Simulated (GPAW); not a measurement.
# Cost against accuracy in the optics of PtS2

Settings are changed, step by step, from a base run on PtS2.

Calculated with GPAW 26.7.0; DFT, PBE, plane-wave PAW (GPAW data sets), scalar-relativistic, RPA, optical limit.

Most raw output is cut from this account.

## 1. Set-up

The structure is trigonal, space group P-3m1 (No. 164). The conventional cell has a = 3.543 Å, b = 3.543 Å, c = 5.039 Å, α = 90.00°, β = 90.00°, γ = 120.00°. Nearest to Pt lie 6 S at 2.34 Å. Nearest to S lie 3 Pt at 2.34 Å. Farther neighbours and most contacts between anions are not listed.

Coordinates:

```cif
data_structure
_symmetry_space_group_name_H-M 'P 1'
_symmetry_Int_Tables_number 1
_cell_length_a 3.5432
_cell_length_b 3.5432
_cell_length_c 5.0388
_cell_angle_alpha 90.000
_cell_angle_beta 90.000
_cell_angle_gamma 120.000
_cell_volume 54.78
loop_
_atom_site_label
_atom_site_type_symbol
_atom_site_fract_x
_atom_site_fract_y
_atom_site_fract_z
_atom_site_occupancy
Pt1 Pt 0.00000 0.00000 0.00000 1
S2 S 0.66667 0.33333 0.77300 1
S3 S 0.33333 0.66667 0.22700 1
```

## 2. Ground state

First the ground state: is it a metal or has it a gap?

This step: DFT, PBE, plane-wave PAW (GPAW data sets), scalar-relativistic, ground state (GPAW 26.7.0).

gs.py reads:

```python
from ase import Atoms
from ase.dft.bandgap import bandgap
from gpaw import GPAW, PW, FermiDirac

atoms = Atoms(['Pt', 'S', 'S'],
              cell=[[3.543200000006, 0.000000000000, 0.000000000000],
                    [-1.771600000003, 3.068501210694, 0.000000000000],
                    [0.000000000000, 0.000000000000, 5.038800000000]],
              scaled_positions=[[0.000000000000, 0.000000000000, 0.000000000000],
                                [0.666666666667, 0.333333333333, 0.773000000000],
                                [0.333333333333, 0.666666666667, 0.227000000000]],
              pbc=[True, True, True])
atoms.calc = GPAW(mode=PW(400), xc='PBE', kpts={'size': (9, 9, 5), 'gamma': True},
                  occupations=FermiDirac(0.05), maxiter=150, txt='gs.txt')
print('energy (eV)', atoms.get_potential_energy())
print('Fermi level (eV)', atoms.calc.get_fermi_level())
print('valence electrons', atoms.calc.get_number_of_electrons())
print('gap (eV)', bandgap(atoms.calc, output=None)[0])
print('direct gap (eV)', bandgap(atoms.calc, direct=True, output=None)[0])
atoms.calc.write('gs.gpw')
```

On the command line:

```
$ OMP_NUM_THREADS=1 python gs.py
```

It took 20 s on 1 thread of Arm Neoverse V1, shared host; peak memory 0.17 GiB.

Read-outs, printed or worked out from the files:

```
energy                 : -15.44 eV
Fermi energy           : 7.869 eV
gap on the k-mesh      : 0.9917 eV
direct gap on the mesh : 1.041 eV
electrons              : 28
```

There is a gap, 0.99 eV on this mesh (points off the mesh can give less), so no carriers' term is needed.

## 3. Bands for the response

The response needs many more empty bands than the density does.

This step: DFT, PBE, plane-wave PAW (GPAW data sets), scalar-relativistic, bands at fixed density (GPAW 26.7.0).

nscf.py reads:

```python
from ase.dft.bandgap import bandgap
from gpaw import GPAW, FermiDirac

calc = GPAW('gs.gpw').fixed_density(kpts={'size': (18, 18, 12), 'gamma': True}, nbands=48, convergence={'bands': 42},
                                    occupations=FermiDirac(0.001), txt='nscf.txt')
print('gap (eV)', bandgap(calc, output=None)[0])
print('direct gap (eV)', bandgap(calc, direct=True, output=None)[0])
print('top band over the Fermi level (eV)', min(calc.get_eigenvalues(kpt=k)[41] for k in range(len(calc.get_ibz_k_points()))) - calc.get_fermi_level())
calc.write('full.gpw', mode='all')
```

On the command line:

```
$ OMP_NUM_THREADS=1 python nscf.py
```

Run time: 7.9 min. Hardware: 1 thread; peak memory 0.55 GiB.

Numbers from this step:

* gap on the k-mesh: 0.7042 eV
* direct gap on the mesh: 0.9471 eV

## 4. Dielectric function, RPA

Local fields let the induced charge screen the field inside the cell, which as a rule lowers ε, most along directions where the density is uneven.

This step: DFT, PBE, plane-wave PAW (GPAW data sets), scalar-relativistic, RPA, optical limit (GPAW 26.7.0).

df.py reads:

```python
from gpaw.response.df import DielectricFunction

df = DielectricFunction('full.gpw', frequencies={'type': 'nonlinear', 'domega0': 0.03, 'omega2': 8},
                        ecut=50,
                        eta=0.2,
                        nbands=42,
                        txt='df.txt')
for direction in ['x', 'z']:
    df.get_dielectric_function(xc='RPA', direction=direction, filename=f'df_{direction}.csv')
```

On the command line:

```
$ OMP_NUM_THREADS=1 python df.py
```

It took 68 s on 1 thread; peak memory 0.32 GiB.

Numbers from this step:

- electronic dielectric constant ε∞, mean over x, y and z (by symmetry where fewer were run): 14.14

Sum at mesh points, not converged in k; values under the direct gap are tails of Lorentzian lines. Im ε against photon energy; read off at these points:

```csv
photon energy (eV),E ∥ x,E ∥ z
0.00,0,0
0.50,0.632,0.531
1.00,2.45,3.10
1.50,9.92,6.60
1.63,13.0,7.07
2.00,15.5,5.80
2.43,17.4,4.94
2.50,17.4,4.94
3.00,15.3,5.69
3.50,13.7,5.17
4.00,9.92,2.77
4.50,6.81,1.85
5.00,4.73,1.32
5.50,4.36,1.61
6.00,4.63,3.13
6.50,4.89,3.45
6.71,5.42,3.59
7.00,6.05,3.43
7.50,6.65,3.07
7.91,6.87,3.01
8.00,6.84,2.96
8.50,5.88,2.84
9.00,4.08,3.17
9.50,2.73,3.22
10.00,2.23,2.93
10.50,2.38,3.19
11.00,2.48,3.03
11.50,2.59,3.11
12.00,2.88,3.45
12.50,3.05,3.08
13.00,2.73,2.91
13.50,2.33,2.55
14.00,2.02,2.29
14.50,1.69,2.09
15.00,1.49,2.04
15.50,1.37,1.94
16.00,1.22,1.85
16.50,1.15,1.78
17.00,1.08,1.73
17.50,0.954,1.56
18.00,0.830,1.47
18.50,0.759,1.33
19.00,0.694,1.23
19.50,0.656,1.20
```

The most distinct maxima of the Im ε (E ∥ x) lie at 2.43 and 7.91 eV, the highest at 2.43 eV. 

## 5. Coarser mesh, 6×6×6

A change of the response mesh tests the sum over the zone.

This step: DFT, PBE, plane-wave PAW (GPAW data sets), scalar-relativistic, bands at fixed density (GPAW 26.7.0).

Edit nscf.py of step 3 so:

```diff
@@ -3,3 +3,3 @@
 
-calc = GPAW('gs.gpw').fixed_density(kpts={'size': (18, 18, 12), 'gamma': True}, nbands=48, convergence={'bands': 42},
+calc = GPAW('gs.gpw').fixed_density(kpts={'size': (6, 6, 6), 'gamma': True}, nbands=48, convergence={'bands': 42},
                                     occupations=FermiDirac(0.001), txt='nscf.txt')
```

On the command line:

```
$ OMP_NUM_THREADS=1 python nscf.py
```

The job ended after 45 s (1 thread; peak memory 0.2 GiB).

This step gave:

```
gap on the k-mesh      : 0.8949 eV
direct gap on the mesh : 1.437 eV
```

Against step 3 (now k-mesh 6×6×6), the gap on the k-mesh goes from 0.70 to 0.89 eV and the direct gap on the mesh goes from 0.947 eV to 1.44 eV. The gap moves the expected way: the denser mesh comes nearer the band edges.

## 6. Dielectric function on the coarser mesh, 6×6×6

This step: DFT, PBE, plane-wave PAW (GPAW data sets), scalar-relativistic, RPA, optical limit (GPAW 26.7.0).

Edit df.py of step 4 so:

```diff
@@ -7,3 +7,3 @@
                         txt='df.txt')
-for direction in ['x', 'z']:
+for direction in ['x']:
     df.get_dielectric_function(xc='RPA', direction=direction, filename=f'df_{direction}.csv')
```

On the command line:

```
$ OMP_NUM_THREADS=1 python df.py
```

It took 8 s on 1 thread; peak memory 0.27 GiB.

Numbers from this step:

| Item | Value |
| --- | --- |
| electronic dielectric constant ε∞ along x | 17.13 |

The sum runs over mesh points 0.34 Å⁻¹ apart with no interpolation, so peaks are partly noise of the mesh, and static values can be far off.

The runs together. Im ε against photon energy; read off at these points:

```csv
photon energy (eV),base run,"dielectric function on the coarser mesh, 6×6×6"
0.0,0,0
1.0,2.45,2.12
2.0,15.5,17.6
2.4,17.4,17.5
2.6,17.1,19.0
3.0,15.3,15.3
4.0,9.92,10.4
5.0,4.73,4.91
6.0,4.63,4.45
7.0,6.05,6.39
8.0,6.84,7.20
9.0,4.08,4.08
10.0,2.23,2.04
11.0,2.48,2.38
12.0,2.88,2.79
13.0,2.73,2.50
14.0,2.02,2.19
15.0,1.49,1.58
16.0,1.22,1.14
17.0,1.08,1.06
18.0,0.830,0.803
19.0,0.694,0.686
```

ε∞ along x goes from 16.6 to 17.1, in 9.8 % of the base run's time with the bands' step included (this step alone took 8 s, against 68 s). The two runs hold different numbers of directions, so their times don't compare closely.

## 7. Summary of results

| Property | Result |
| --- | --- |
| electronic dielectric constant ε∞, mean over x, y and z (by symmetry where fewer were run) (RPA) | 14.1 |

**Reading.** ε∞ moves in “dielectric function on the coarser mesh, 6×6×6, E ∥ x” (+3 %). On the mesh the gap is 0.70 eV and the least direct gap 0.95 eV, so on this mesh the band edges lie at different points. Excitons and phonon-assisted transitions are missing; PBE gaps are as a rule too small, which pulls the onset down and ε∞ up. Spin-orbit coupling is left out although heavy atoms are present. In this version of GPAW the matrix elements of the optical limit are incomplete, which can lower ε − 1 by up to a tenth where first-row anions or d states rule, and shift it by more in d metals. In the base run the sum runs over mesh points 0.11 Å⁻¹ apart with no interpolation, so peaks are partly noise of the mesh; over so small a direct gap single mesh points weigh heavily, so ε∞, n and their changes from run to run can be far off.

[Machine, clock and banner lines and Python warnings are left out of the logs.]

[Logs are printed without paths, hosts, clocks, repeated set-up lines and the standing remarks that a program may print on its own settings, such as how far it seeks lower states.]

[Hosts, paths, dates, database ids (printed as entryN), source tags and the programs' standing remarks are cut or masked in the printed files.]
